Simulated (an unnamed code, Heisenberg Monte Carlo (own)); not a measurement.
**BaMn2Sb2: checking a spin model with pencil and paper**

Given the computed couplings of BaMn2Sb2, work out by hand what they imply, and check the program's own numbers.

Calculated with the unnamed code; PBE; plane-wave spin-polarised DFT, collinear, PAW, exchange couplings from one run's states; PAW set soft_1.

**Measured values to reproduce.**

For BaMn2Sb2, tetragonal ThCr2Si2-type (Sn-flux crystal, 3 T), “Antiferromagnetism in semiconducting SrMn2Sb2 and BaMn2Sb2 single crystals” (2017, arxiv:1710.05976) gives, by derivative of magnetic susceptibility: ordering temperature (Neel temperature) 450 ± 5 K [from the peak in the susceptibility derivative; linear extrapolation of chi_c suggests …].

**1. Starting point**

It takes space group I4/mmm (No. 139, tetragonal). The conventional cell has a = 4.530 Å, b = 4.530 Å, c = 12.944 Å, α = 90.00°, β = 90.00°, γ = 90.00°. Nearest to Ba lie 8 Sb at 3.66 Å and 8 Mn at 3.95 Å. Nearest to Mn lie 4 Sb at 2.70 Å and 4 Mn at 3.20 Å and 4 Ba at 3.95 Å. Nearest to Sb lie 4 Mn at 2.70 Å and 1 Sb at 3.53 Å and 4 Ba at 3.66 Å. Farther neighbours are not listed.

**2. What the run gave**

The input, input.yaml:

```yaml
crystal:
  lattice:
    - [-2.265153, 2.265153, 6.471912]
    - [2.265153, -2.265153, 6.471912]
    - [2.265153, 2.265153, -6.471912]
  atoms:
    - { symbol: Ba, position: [0.0, 0.0, 0.0] }
    - { symbol: Mn, position: [0.75, 0.25, 0.5], spin: 3.7 }
    - { symbol: Mn, position: [0.25, 0.75, 0.5], spin: -3.7 }
    - { symbol: Sb, position: [0.636233, 0.636233, 0.0] }
    - { symbol: Sb, position: [0.363767, 0.363767, 0.0] }
magnetization:
  spin_polarized: true
kpoints:
  mp_grid: { grid: [10, 10, 10] }
  band_path:
    path:
      - [0.0, 0.0, 0.0]
      - [0.0, 0.0, 0.5]
      - [0.25, 0.25, 0.25]
      - [0.0, 0.5, 0.0]
      - [0.0, 0.0, 0.0]
      - [0.5, 0.5, -0.5]
      - [0.280624562, 0.719375438, -0.280624562]
    npoints: 11
hamiltonian:
  xc: pbe
  pseudopotentials: { kind: paw, paw: { folder: soft_1 } }
scf:
  occupations: { method: fermi_dirac, width: 0.05 }
  lower_state_search: "off"
output:
  write_bands: true
  eigenstates:
    nscf_kmesh: { grid: [10, 10, 10] }
    top_band: c70
    exchange_couplings: { magnetic: [{ species: Mn }] }
checkpoint:
  read: ground.run
```

Run with:

```console
dft run input.yaml --threads 4 --pin off --max-ram 8192MiB --backend cpu --events-out ev --progress --plain --runs-dir out
```

Numbers of over 12 decimals in the logs are rounded to 6 here.

The log of the run:

```text
[...]
k-point 0 ↑: bands = [... 31 lower, 8.6218, 10.3145, 10.3145, 10.6664, 11.1138, 11.2692, 11.8514, 12.8629, ... 8 higher]
  k-point 1 ↑: bands = [... 31 lower, 8.6472, 9.9456, 9.9635, 10.7364, 11.3439, 11.3525, 11.8737, 12.4072, ... 8 higher]
  k-point 2 ↑: bands = [... 31 lower, 8.6120, 9.4456, 9.5036, 10.8001, 11.3085, 11.5507, 11.9212, 12.0688, ... 8 higher]
  k-point 101 ↓: bands = [... 31 lower, 9.1674, 9.6149, 10.4271, 10.4271, 10.9550, 10.9922, 11.8596, 12.3859, ... 8 higher]
[key lines of the parts left out:]
SCF converged after 3 iterations
Magnetization: 0.0000 μB (35.0000 up, 35.0000 down)
Free energy (F): -26718.512597 eV
Fermi energy:    10.850115 eV
```

The job ended after 38 min (4 threads of Arm Neoverse V1, shared host; peak memory 4.2 GiB).

This run about the antiferromagnetic state, at constrained moments, gave the couplings below. The convention is E = −Σ J_ij e_i·e_j over ordered pairs of unit vectors, so every pair counts twice and J > 0 favours parallel moments. The Mn atoms that carry the moments see the same couplings, so one of them stands for all; s is +1 for neighbours whose moment is parallel in this state and −1 for opposed ones.

```csv
distance (Å),neighbours z,s,J (meV)
3.20,4,-1,-39.5
4.53,4,+1,-14.1
6.41,4,+1,-1.37
6.47,2,-1,-3.6
7.16,8,-1,0.146
7.22,8,+1,-0.271
7.90,4,-1,-0.201
7.90,4,-1,-3.31
9.06,4,+1,0.391
9.11,8,-1,0.152
9.61,4,-1,-0.0913
9.65,16,+1,-0.0647
```

Shells beyond 9.65 Å are left out: from this cut on the running sum stays, over the next shells, within 2.5 % of the sum out to 11.6 Å, so closeness to the program's value is partly built in; the exercise shows the formula.

**3. Mean-field temperature**

In mean field each spin sees h = 2 J₀ m along its own direction, with J₀ = Σ z s J (the 2 comes from counting each pair twice). For classical unit spins m = coth x − 1/x with x = h/k_BT, which is x/3 for small x, so order sets in at k_BT = 2 J₀/3.

| distance (Å) | z × s × J | term (meV) | running J₀ (meV) | 2 J₀/3k_B (K) |
| --- | --- | --- | --- | --- |
| 3.20 | 4 × (-1) × (-39.5) | 158 | 158 | 1222 |
| 4.53 | 4 × (+1) × (-14.1) | -56.4 | 102 | 786 |
| 6.41 | 4 × (+1) × (-1.37) | -5.48 | 96.1 | 744 |
| 6.47 | 2 × (-1) × (-3.6) | 7.2 | 103 | 799 |
| 7.16 | 8 × (-1) × (0.146) | -1.17 | 102 | 790 |
| 7.22 | 8 × (+1) × (-0.271) | -2.17 | 100.0 | 774 |
| 7.90 | 4 × (-1) × (-0.201) | 0.804 | 101 | 780 |
| 7.90 | 4 × (-1) × (-3.31) | 13.2 | 114 | 882 |
| 9.06 | 4 × (+1) × (0.391) | 1.56 | 116 | 894 |
| 9.11 | 8 × (-1) × (0.152) | -1.22 | 114 | 885 |
| 9.61 | 4 × (-1) × (-0.0913) | 0.365 | 115 | 888 |
| 9.65 | 16 × (+1) × (-0.0647) | -1.04 | 114 | 880 |

With k_B = 0.08617 meV/K: T = 2 × 113.7 / (3 × 0.08617) = 880 K. The program, summing all shells, gives 868 K.

**4. A check against total energies**

The energy of a collinear order is −Σ z s J a spin, with the signs s of that order. Summed by program over every pair out to 11.6 Å, against the free energies of self-consistent runs at a smearing of 0.05 eV (meV a magnetic atom, above «antiferro +−»; q in fractions of the reciprocal vectors of the smallest cell):

| typed order | from the couplings | self-consistent | largest moment (μB) |
| --- | --- | --- | --- |
| antiferro q=(1/2,1/2,1/2) +−−+ | 31.2 | 29.7 | 3.66 |
| antiferro q=(0,0,1/2) +−+− | 49.0 | 94.6 | 3.66 |
| antiferro q=(0,1/2,0) +−+− | 117 | 132 | 3.66 |
| ferro ++ | 350 | 236 | 3.58 |
| antiferro q=(1/2,1/2,1/2) +−+− | 306 | 262 | 3.60 |

**5. Summary of results**

```
J₀ from the table                     : 114 meV
mean-field temperature by hand        : 880 K
mean-field temperature of the program : 868 K
```

What this shows: The table gives J₀ = 114 meV and a mean-field temperature of 880 K, 1.4 % from the program's value. Summed by distance, the neighbours at 3.20 Å support the order most, with 158 meV. The negative terms, 6 of 12, work against the order and lower J₀ by 67.5 meV together. The couplings miss the energies of the other orders by up to 48 %; leaving out the last 1 Å of pairs moves the sums by up to 3.78 meV. Fluctuations lower the estimate: 355 K by Tyablikov, 430 K by Monte Carlo (own code), smoothed heat-capacity peak and 485 K by its susceptibility peak, against 868 K in mean field.

What this leaves open: The temperatures are classical; quantum spins would order higher, so which level comes nearest to experiment can rest on a cancellation. On simple test lattices, Monte Carlo cells of this size put the heat-capacity peak about 5 % under the transition. This exercise is set only for crystals whose listed pairs give the program's mean-field value within 4 %, so that agreement is no test of the method. Temperatures are for classical spins of fixed length. The cell is a computed entry of a database, at its computed volume; whether it is the phase that this substance takes at low temperature was not checked, so the results belong to this structure alone. The program's own search for lower states was off in the run that this rests on.

Comparison with the measured values:

| quantity | measured | mean field, by hand | Tyablikov | Monte Carlo (own code), smoothed heat-capacity peak | its susceptibility peak |
| --- | --- | --- | --- | --- | --- |
| ordering temperature (K) | 450 | 880 (+95.5 %) | 355 (-21.2 %) | 430 (-4.5 %) | 485 (+7.8 %) |

Measured values from arxiv:1710.05976 (2017).

**Verdict.** For the ordering temperature, of the levels listed nearest comes Monte Carlo (own code), smoothed heat-capacity peak (-4.5 %, good agreement) and farthest mean field, by hand (+95.5 %, a clear miss). No cell relaxation is part of this session.

[Logs and program files are shortened in this print: banners, set-up blocks, solver, clock and traceback lines can be left out without a mark of their own.]

[Logs are printed without paths, hosts, clocks, repeated set-up lines and the standing remarks that a program may print on its own settings, such as how far it seeks lower states.]

[Hosts, paths, dates, database ids (printed as entryN), source tags and the programs' standing remarks are cut or masked in the printed files.]

[Where a cell is said to come from a database of computed structures, the database is the Materials Project.]
